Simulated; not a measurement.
**Magnetic state of VBrO from several starts**

Aim: find out whether VBrO carries moments, and which collinear order costs least.

Method: PBEsol with U = 2.56 eV on V d; plane-wave spin-polarised DFT, collinear, default PAW files, self-consistent single point.

Most raw output is cut from this account.

## (1) Starting point

It takes space group Pmmn (No. 59, orthorhombic). The conventional cell has a = 3.380 Å, b = 3.775 Å, c = 8.425 Å, α = 90.00°, β = 90.00°, γ = 90.00°. Nearest to V lie 4 O at 1.97 to 2.07 Å and 2 Br at 2.53 Å. Br has 2 V at 2.53 Å nearest. Nearest to O lie 4 V at 1.97 to 2.07 Å. Farther neighbours and most contacts between anions are not listed.

Structure file:

```cif
data_structure
_symmetry_space_group_name_H-M 'P 1'
_symmetry_Int_Tables_number 1
_cell_length_a 3.3800
_cell_length_b 3.7750
_cell_length_c 8.4250
_cell_angle_alpha 90.000
_cell_angle_beta 90.000
_cell_angle_gamma 90.000
_cell_volume 107.50
loop_
_atom_site_label
_atom_site_type_symbol
_atom_site_fract_x
_atom_site_fract_y
_atom_site_fract_z
_atom_site_occupancy
V1 V 0.50000 0.50000 0.10400 1
V2 V 0.00000 0.00000 0.89600 1
Br3 Br 0.00000 0.50000 0.32800 1
Br4 Br 0.50000 0.00000 0.67200 1
O5 O 0.00000 0.50000 0.96300 1
O6 O 0.50000 0.00000 0.03700 1
```

## (2) Order 1, typed as ferro ++

The first start has every moment pointing the same way.

input.yaml

```yaml
crystal:
  lattice:
    - [3.38, 0.0, 0.0]
    - [0.0, 3.775, 0.0]
    - [0.0, 0.0, 8.425]
  atoms:
    - { symbol: V, position: [0.5, 0.5, 0.104], spin: 2.0 }
    - { symbol: V, position: [0.0, 0.0, 0.896], spin: 2.0 }
    - { symbol: Br, position: [0.0, 0.5, 0.328] }
    - { symbol: Br, position: [0.5, 0.0, 0.672] }
    - { symbol: O, position: [0.0, 0.5, 0.963] }
    - { symbol: O, position: [0.5, 0.0, 0.037] }
magnetization:
  spin_polarized: true
kpoints:
  mp_grid: { grid: [8, 8, 4] }
hamiltonian:
  xc: pbesol
  hubbard:
    sites: [{ species: V, l: d, u_eff: 2.56 }]
    projectors: ortho-atomic
scf:
  occupations: { method: fermi_dirac, width: 0.1 }
checkpoint:
  write: ground.run
  compress: false
  write_wavefunctions: false
  write_every: 100000
```

The run is started by

```
dft run input.yaml --threads 4 --pin off --max-ram 8192MiB --backend cpu --events-out ev --progress --plain --runs-dir out
```

The job ended after 1.9 min (4 threads of Arm Neoverse V1, shared host; peak memory 2.1 GiB).

Site moment by atom:

| atom | site moment (μB) |
| --- | --- |
| V1 | 1.53 |
| V2 | 1.53 |
| Br3 | -0.02 |
| Br4 | -0.02 |
| O5 | -0.01 |
| O6 | -0.01 |

The run ends ferromagnetic, with moments up to 1.53 μB.

## (3) Run 2 (antiferro +−)

Opposed moments come next; the k mesh has the same density, so that energies compare.

The shells start from the occupation matrices of the lowest run so far, in the hope that the orders share one orbital state.

input.yaml

```yaml
crystal:
  lattice:
    - [3.38, 0.0, 0.0]
    - [0.0, 3.775, 0.0]
    - [0.0, 0.0, 8.425]
  atoms:
    - { symbol: V, position: [0.5, 0.5, 0.104], spin: 2.0 }
    - { symbol: V, position: [0.0, 0.0, 0.896], spin: -2.0 }
    - { symbol: Br, position: [0.0, 0.5, 0.328] }
    - { symbol: Br, position: [0.5, 0.0, 0.672] }
    - { symbol: O, position: [0.0, 0.5, 0.963] }
    - { symbol: O, position: [0.5, 0.0, 0.037] }
magnetization:
  spin_polarized: true
kpoints:
  mp_grid: { grid: [8, 8, 4] }
hamiltonian:
  xc: pbesol
  hubbard:
    occupation_matrices:
      a0_more:
        matrix:
          - [0.9302, 0.0, 0.0, -0.1925, 0.0]
          - [0.0, 0.2955, 0.0, 0.0, 0.0]
          - [0.0, 0.0, 0.1576, 0.0, 0.0]
          - [-0.1925, 0.0, 0.0, 0.3181, 0.0]
          - [0.0, 0.0, 0.0, 0.0, 0.991]
      a0_less:
        matrix:
          - [0.0976, 0.0, 0.0, 0.0531, 0.0]
          - [0.0, 0.216, 0.0, 0.0, 0.0]
          - [0.0, 0.0, 0.1071, 0.0, 0.0]
          - [0.0531, 0.0, 0.0, 0.1893, 0.0]
          - [0.0, 0.0, 0.0, 0.0, 0.0733]
      a1_more:
        matrix:
          - [0.9302, 0.0, 0.0, -0.1925, 0.0]
          - [0.0, 0.2955, 0.0, 0.0, 0.0]
          - [0.0, 0.0, 0.1576, 0.0, 0.0]
          - [-0.1925, 0.0, 0.0, 0.3181, 0.0]
          - [0.0, 0.0, 0.0, 0.0, 0.991]
      a1_less:
        matrix:
          - [0.0976, 0.0, 0.0, 0.0531, 0.0]
          - [0.0, 0.216, 0.0, 0.0, 0.0]
          - [0.0, 0.0, 0.1071, 0.0, 0.0]
          - [0.0531, 0.0, 0.0, 0.1893, 0.0]
          - [0.0, 0.0, 0.0, 0.0, 0.0733]
    sites:
      - { site: 0, l: d, u_eff: 2.56, starting_ns: [{ spin: up, occupation_matrix: a0_more }, { spin: down, occupation_matrix: a0_less }] }
      - { site: 1, l: d, u_eff: 2.56, starting_ns: [{ spin: up, occupation_matrix: a1_less }, { spin: down, occupation_matrix: a1_more }] }
    projectors: ortho-atomic
scf:
  occupations: { method: fermi_dirac, width: 0.1 }
  lower_state_search: "off"
checkpoint:
  write: ground.run
  compress: false
  write_wavefunctions: false
  write_every: 100000
```

Elapsed: 23 s, on 4 threads; peak memory 0.86 GiB.

Site moment by atom:

| atom | site moment (μB) |
| --- | --- |
| V1 | 1.50 |
| V2 | -1.50 |
| Br3 | -0.02 |
| Br4 | 0.02 |
| O5 | 0.01 |
| O6 | -0.01 |

The run ends antiferromagnetic, with moments up to 1.50 μB, 2.93 meV an atom above the first run in free energy.

## (4) Run 3 (antiferro q=(1/2,0,0) +−+−)

Wavevectors q are in fractions of the reciprocal vectors of the first cell as typed.

The shells start from the occupation matrices of the lowest run so far, in the hope that the orders share one orbital state.

This order needs a doubled cell of 12 atoms.

input.yaml, as its differences from that of step 3:

```diff
@@ -2,3 +2,3 @@
   lattice:
-    - [3.38, 0.0, 0.0]
+    - [6.76, 0.0, 0.0]
     - [0.0, 3.775, 0.0]
@@ -6,8 +6,14 @@
   atoms:
-    - { symbol: V, position: [0.5, 0.5, 0.104], spin: 2.0 }
-    - { symbol: V, position: [0.0, 0.0, 0.896], spin: -2.0 }
+    - { symbol: V, position: [0.25, 0.5, 0.104], spin: 2.0 }
+    - { symbol: V, position: [0.75, 0.5, 0.104], spin: -2.0 }
+    - { symbol: V, position: [0.0, 0.0, 0.896], spin: 2.0 }
+    - { symbol: V, position: [0.5, 0.0, 0.896], spin: -2.0 }
     - { symbol: Br, position: [0.0, 0.5, 0.328] }
-    - { symbol: Br, position: [0.5, 0.0, 0.672] }
+    - { symbol: Br, position: [0.5, 0.5, 0.328] }
+    - { symbol: Br, position: [0.25, 0.0, 0.672] }
+    - { symbol: Br, position: [0.75, 0.0, 0.672] }
     - { symbol: O, position: [0.0, 0.5, 0.963] }
-    - { symbol: O, position: [0.5, 0.0, 0.037] }
+    - { symbol: O, position: [0.5, 0.5, 0.963] }
+    - { symbol: O, position: [0.25, 0.0, 0.037] }
+    - { symbol: O, position: [0.75, 0.0, 0.037] }
 magnetization:
@@ -15,3 +21,3 @@
 kpoints:
-  mp_grid: { grid: [8, 8, 4] }
+  mp_grid: { grid: [4, 8, 4] }
 hamiltonian:
@@ -50,3 +56,5 @@
       - { site: 0, l: d, u_eff: 2.56, starting_ns: [{ spin: up, occupation_matrix: a0_more }, { spin: down, occupation_matrix: a0_less }] }
-      - { site: 1, l: d, u_eff: 2.56, starting_ns: [{ spin: up, occupation_matrix: a1_less }, { spin: down, occupation_matrix: a1_more }] }
+      - { site: 1, l: d, u_eff: 2.56, starting_ns: [{ spin: up, occupation_matrix: a0_less }, { spin: down, occupation_matrix: a0_more }] }
+      - { site: 2, l: d, u_eff: 2.56, starting_ns: [{ spin: up, occupation_matrix: a1_more }, { spin: down, occupation_matrix: a1_less }] }
+      - { site: 3, l: d, u_eff: 2.56, starting_ns: [{ spin: up, occupation_matrix: a1_less }, { spin: down, occupation_matrix: a1_more }] }
     projectors: ortho-atomic
```

Wall time 28 s (4 threads); peak memory 1.6 GiB; 1.8 min of CPU time.

Site moment by atom:

| atom | site moment (μB) |
| --- | --- |
| V1 | 1.51 |
| V2 | -1.51 |
| V3 | 1.51 |
| V4 | -1.51 |
| Br5 | 0.00 |
| Br6 | 0.00 |
| Br7 | 0.00 |
| Br8 | 0.00 |
| O9 | -0.01 |
| O10 | 0.01 |
| O11 | -0.01 |
| O12 | 0.01 |

The run ends antiferromagnetic, with moments up to 1.51 μB, 1.30 meV an atom above the first run in free energy.

## (5) Start 4: antiferro q=(0,1/2,0) +−+−

A self-consistent run from these starting moments shows which magnetic state they lead to.

To compare like with like, the orbital state of the lowest run so far is carried over.

This order needs a doubled cell of 12 atoms.

This run holds the same structure in another cell (a 6.760 → 3.380 Å, b 3.775 → 7.550 Å).

input.yaml, the sections that differ from step 4:

```yaml
crystal:
  lattice:
    - [3.38, 0.0, 0.0]
    - [0.0, 7.55, 0.0]
    - [0.0, 0.0, 8.425]
  atoms:
    - { symbol: V, position: [0.5, 0.25, 0.104], spin: 2.0 }
    - { symbol: V, position: [0.5, 0.75, 0.104], spin: -2.0 }
    - { symbol: V, position: [0.0, 0.0, 0.896], spin: 2.0 }
    - { symbol: V, position: [0.0, 0.5, 0.896], spin: -2.0 }
    - { symbol: Br, position: [0.0, 0.25, 0.328] }
    - { symbol: Br, position: [0.0, 0.75, 0.328] }
    - { symbol: Br, position: [0.5, 0.0, 0.672] }
    - { symbol: Br, position: [0.5, 0.5, 0.672] }
    - { symbol: O, position: [0.0, 0.25, 0.963] }
    - { symbol: O, position: [0.0, 0.75, 0.963] }
    - { symbol: O, position: [0.5, 0.0, 0.037] }
    - { symbol: O, position: [0.5, 0.5, 0.037] }
kpoints:
  mp_grid: { grid: [8, 4, 4] }
# magnetization, hamiltonian, scf, checkpoint: as in step 4
```

Wall time 28 s (4 threads); peak memory 1.6 GiB.

The run ends antiferromagnetic, with moments up to 1.52 μB, 2.46 meV an atom below the first run in free energy.

## (6) Run 5 (antiferro q=(1/2,1/2,0) +−+−)

The shells start from the occupation matrices of the lowest run so far, in the hope that the orders share one orbital state.

The cell is doubled to 12 atoms to hold this order.

This run holds the same structure in another cell (a 3.380 → 6.760 Å, b 7.550 → 5.067 Å, γ 90.0 → 48.2°).

input.yaml

```yaml
crystal:
  lattice:
    - [6.76, 0.0, 0.0]
    - [3.38, 3.775, 0.0]
    - [0.0, 0.0, 8.425]
  atoms:
    - { symbol: V, position: [0.0, 0.5, 0.104], spin: 2.0 }
    - { symbol: V, position: [0.5, 0.5, 0.104], spin: -2.0 }
    - { symbol: V, position: [0.0, 0.0, 0.896], spin: 2.0 }
    - { symbol: V, position: [0.5, 0.0, 0.896], spin: -2.0 }
    - { symbol: Br, position: [0.75, 0.5, 0.328] }
    - { symbol: Br, position: [0.25, 0.5, 0.328] }
    - { symbol: Br, position: [0.25, 0.0, 0.672] }
    - { symbol: Br, position: [0.75, 0.0, 0.672] }
    - { symbol: O, position: [0.75, 0.5, 0.963] }
    - { symbol: O, position: [0.25, 0.5, 0.963] }
    - { symbol: O, position: [0.25, 0.0, 0.037] }
    - { symbol: O, position: [0.75, 0.0, 0.037] }
magnetization:
  spin_polarized: true
kpoints:
  mp_grid: { grid: [4, 8, 4] }
hamiltonian:
  xc: pbesol
  hubbard:
    occupation_matrices:
      a0_more:
        matrix:
          - [0.9318, 0.0, 0.0237, -0.1913, 0.0]
          - [0.0, 0.2867, 0.0, 0.0, -0.0138]
          - [0.0237, 0.0, 0.1547, -0.0096, 0.0]
          - [-0.1913, 0.0, -0.0096, 0.3187, 0.0]
          - [0.0, -0.0138, 0.0, 0.0, 0.9897]
      a0_less:
        matrix:
          - [0.0996, 0.0, 0.001, 0.0537, 0.0]
          - [0.0, 0.2211, 0.0, 0.0, -0.0023]
          - [0.001, 0.0, 0.1077, 0.0008, 0.0]
          - [0.0537, 0.0, 0.0008, 0.188, 0.0]
          - [0.0, -0.0023, 0.0, 0.0, 0.0782]
      a1_more:
        matrix:
          - [0.9318, 0.0, 0.0237, -0.1913, 0.0]
          - [0.0, 0.2867, 0.0, 0.0, -0.0138]
          - [0.0237, 0.0, 0.1547, -0.0096, 0.0]
          - [-0.1913, 0.0, -0.0096, 0.3187, 0.0]
          - [0.0, -0.0138, 0.0, 0.0, 0.9897]
      a1_less:
        matrix:
          - [0.0996, 0.0, 0.001, 0.0537, 0.0]
          - [0.0, 0.2211, 0.0, 0.0, -0.0023]
          - [0.001, 0.0, 0.1077, 0.0008, 0.0]
          - [0.0537, 0.0, 0.0008, 0.188, 0.0]
          - [0.0, -0.0023, 0.0, 0.0, 0.0782]
    sites:
      - { site: 0, l: d, u_eff: 2.56, starting_ns: [{ spin: up, occupation_matrix: a0_more }, { spin: down, occupation_matrix: a0_less }] }
      - { site: 1, l: d, u_eff: 2.56, starting_ns: [{ spin: up, occupation_matrix: a0_less }, { spin: down, occupation_matrix: a0_more }] }
      - { site: 2, l: d, u_eff: 2.56, starting_ns: [{ spin: up, occupation_matrix: a1_more }, { spin: down, occupation_matrix: a1_less }] }
      - { site: 3, l: d, u_eff: 2.56, starting_ns: [{ spin: up, occupation_matrix: a1_less }, { spin: down, occupation_matrix: a1_more }] }
    projectors: ortho-atomic
scf:
  occupations: { method: fermi_dirac, width: 0.1 }
  lower_state_search: "off"
checkpoint:
  write: ground.run
  compress: false
  write_wavefunctions: false
  write_every: 100000
```

It took 38 s on 4 threads; peak memory 1.9 GiB.

The run ends antiferromagnetic, with moments up to 1.51 μB, 2.48 meV an atom below the first run in free energy.

## (7) Order 6, typed as antiferro q=(0,1/2,0) +−+−

The same order again, its shells started from the orbital state of the lowest run.

input.yaml

```yaml
crystal:
  lattice:
    - [3.38, 0.0, 0.0]
    - [0.0, 7.55, 0.0]
    - [0.0, 0.0, 8.425]
  atoms:
    - { symbol: V, position: [0.5, 0.25, 0.104], spin: 2.0 }
    - { symbol: V, position: [0.5, 0.75, 0.104], spin: -2.0 }
    - { symbol: V, position: [0.0, 0.0, 0.896], spin: 2.0 }
    - { symbol: V, position: [0.0, 0.5, 0.896], spin: -2.0 }
    - { symbol: Br, position: [0.0, 0.25, 0.328] }
    - { symbol: Br, position: [0.0, 0.75, 0.328] }
    - { symbol: Br, position: [0.5, 0.0, 0.672] }
    - { symbol: Br, position: [0.5, 0.5, 0.672] }
    - { symbol: O, position: [0.0, 0.25, 0.963] }
    - { symbol: O, position: [0.0, 0.75, 0.963] }
    - { symbol: O, position: [0.5, 0.0, 0.037] }
    - { symbol: O, position: [0.5, 0.5, 0.037] }
magnetization:
  spin_polarized: true
kpoints:
  mp_grid: { grid: [8, 4, 4] }
hamiltonian:
  xc: pbesol
  hubbard:
    occupation_matrices:
      a0_more:
        matrix:
          - [0.9337, 0.0, 0.0, -0.1889, 0.0004]
          - [0.0, 0.2897, 0.0012, 0.0, 0.0]
          - [0.0, 0.0012, 0.1536, 0.0, 0.0003]
          - [-0.1889, 0.0, 0.0, 0.3123, -0.0015]
          - [0.0004, 0.0, 0.0003, -0.0015, 0.9898]
      a0_less:
        matrix:
          - [0.1005, 0.0, 0.0, 0.0563, -0.0009]
          - [0.0, 0.2203, 0.0002, 0.0, 0.0]
          - [0.0, 0.0002, 0.108, 0.0, 0.0]
          - [0.0563, 0.0, 0.0, 0.1898, 0.0003]
          - [-0.0009, 0.0, 0.0, 0.0003, 0.0789]
      a1_more:
        matrix:
          - [0.9337, 0.0, 0.0, -0.1889, 0.0004]
          - [0.0, 0.2897, 0.0012, 0.0, 0.0]
          - [0.0, 0.0012, 0.1536, 0.0, 0.0003]
          - [-0.1889, 0.0, 0.0, 0.3123, -0.0015]
          - [0.0004, 0.0, 0.0003, -0.0015, 0.9898]
      a1_less:
        matrix:
          - [0.1005, 0.0, 0.0, 0.0563, -0.0009]
          - [0.0, 0.2203, 0.0002, 0.0, 0.0]
          - [0.0, 0.0002, 0.108, 0.0, 0.0]
          - [0.0563, 0.0, 0.0, 0.1898, 0.0003]
          - [-0.0009, 0.0, 0.0, 0.0003, 0.0789]
    sites:
      - { site: 0, l: d, u_eff: 2.56, starting_ns: [{ spin: up, occupation_matrix: a0_more }, { spin: down, occupation_matrix: a0_less }] }
      - { site: 1, l: d, u_eff: 2.56, starting_ns: [{ spin: up, occupation_matrix: a0_less }, { spin: down, occupation_matrix: a0_more }] }
      - { site: 2, l: d, u_eff: 2.56, starting_ns: [{ spin: up, occupation_matrix: a1_more }, { spin: down, occupation_matrix: a1_less }] }
      - { site: 3, l: d, u_eff: 2.56, starting_ns: [{ spin: up, occupation_matrix: a1_less }, { spin: down, occupation_matrix: a1_more }] }
    projectors: ortho-atomic
scf:
  occupations: { method: fermi_dirac, width: 0.1 }
  lower_state_search: "off"
checkpoint:
  write: ground.run
  compress: false
  write_wavefunctions: false
  write_every: 100000
```

The job ended after 36 s (4 threads; peak memory 1.9 GiB).

The run ends antiferromagnetic, with moments up to 1.52 μB, 2.46 meV an atom below the first run in free energy.

It ends on the same state as the earlier run of this order.

## (8) Start 7: ferro ++

An open shell under U can end in several orbital states, so this order is run again from the occupation matrices of the lowest run so far.

input.yaml

```yaml
crystal:
  lattice:
    - [3.38, 0.0, 0.0]
    - [0.0, 3.775, 0.0]
    - [0.0, 0.0, 8.425]
  atoms:
    - { symbol: V, position: [0.5, 0.5, 0.104], spin: 2.0 }
    - { symbol: V, position: [0.0, 0.0, 0.896], spin: 2.0 }
    - { symbol: Br, position: [0.0, 0.5, 0.328] }
    - { symbol: Br, position: [0.5, 0.0, 0.672] }
    - { symbol: O, position: [0.0, 0.5, 0.963] }
    - { symbol: O, position: [0.5, 0.0, 0.037] }
magnetization:
  spin_polarized: true
kpoints:
  mp_grid: { grid: [8, 8, 4] }
hamiltonian:
  xc: pbesol
  hubbard:
    occupation_matrices:
      a0_more:
        matrix:
          - [0.9337, 0.0, 0.0, -0.1889, 0.0004]
          - [0.0, 0.2897, 0.0012, 0.0, 0.0]
          - [0.0, 0.0012, 0.1536, 0.0, 0.0003]
          - [-0.1889, 0.0, 0.0, 0.3123, -0.0015]
          - [0.0004, 0.0, 0.0003, -0.0015, 0.9898]
      a0_less:
        matrix:
          - [0.1005, 0.0, 0.0, 0.0563, -0.0009]
          - [0.0, 0.2203, 0.0002, 0.0, 0.0]
          - [0.0, 0.0002, 0.108, 0.0, 0.0]
          - [0.0563, 0.0, 0.0, 0.1898, 0.0003]
          - [-0.0009, 0.0, 0.0, 0.0003, 0.0789]
      a1_more:
        matrix:
          - [0.9337, 0.0, 0.0, -0.1889, 0.0004]
          - [0.0, 0.2897, 0.0012, 0.0, 0.0]
          - [0.0, 0.0012, 0.1536, 0.0, 0.0003]
          - [-0.1889, 0.0, 0.0, 0.3123, -0.0015]
          - [0.0004, 0.0, 0.0003, -0.0015, 0.9898]
      a1_less:
        matrix:
          - [0.1005, 0.0, 0.0, 0.0563, -0.0009]
          - [0.0, 0.2203, 0.0002, 0.0, 0.0]
          - [0.0, 0.0002, 0.108, 0.0, 0.0]
          - [0.0563, 0.0, 0.0, 0.1898, 0.0003]
          - [-0.0009, 0.0, 0.0, 0.0003, 0.0789]
    sites:
      - { site: 0, l: d, u_eff: 2.56, starting_ns: [{ spin: up, occupation_matrix: a0_more }, { spin: down, occupation_matrix: a0_less }] }
      - { site: 1, l: d, u_eff: 2.56, starting_ns: [{ spin: up, occupation_matrix: a1_more }, { spin: down, occupation_matrix: a1_less }] }
    projectors: ortho-atomic
scf:
  occupations: { method: fermi_dirac, width: 0.1 }
  lower_state_search: "off"
checkpoint:
  write: ground.run
  compress: false
  write_wavefunctions: false
  write_every: 100000
```

Elapsed: 23 s, on 4 threads; peak memory 1.1 GiB.

The run ends ferromagnetic, with moments up to 1.53 μB.

It ends on the same state as the earlier run of this order.

(Part 1 of 2 ends here.)

[Logs and program files are shortened in this print: banners, set-up blocks, solver, clock and traceback lines can be left out without a mark of their own.]

[Logs are printed without paths, hosts, clocks, repeated set-up lines and the standing remarks that a program may print on its own settings, such as how far it seeks lower states.]

[Hosts, paths, dates, database ids (printed as entryN), source tags and the programs' standing remarks are cut or masked in the printed files.]

[Where a cell is said to come from a database of computed structures, the database is the Materials Project.]
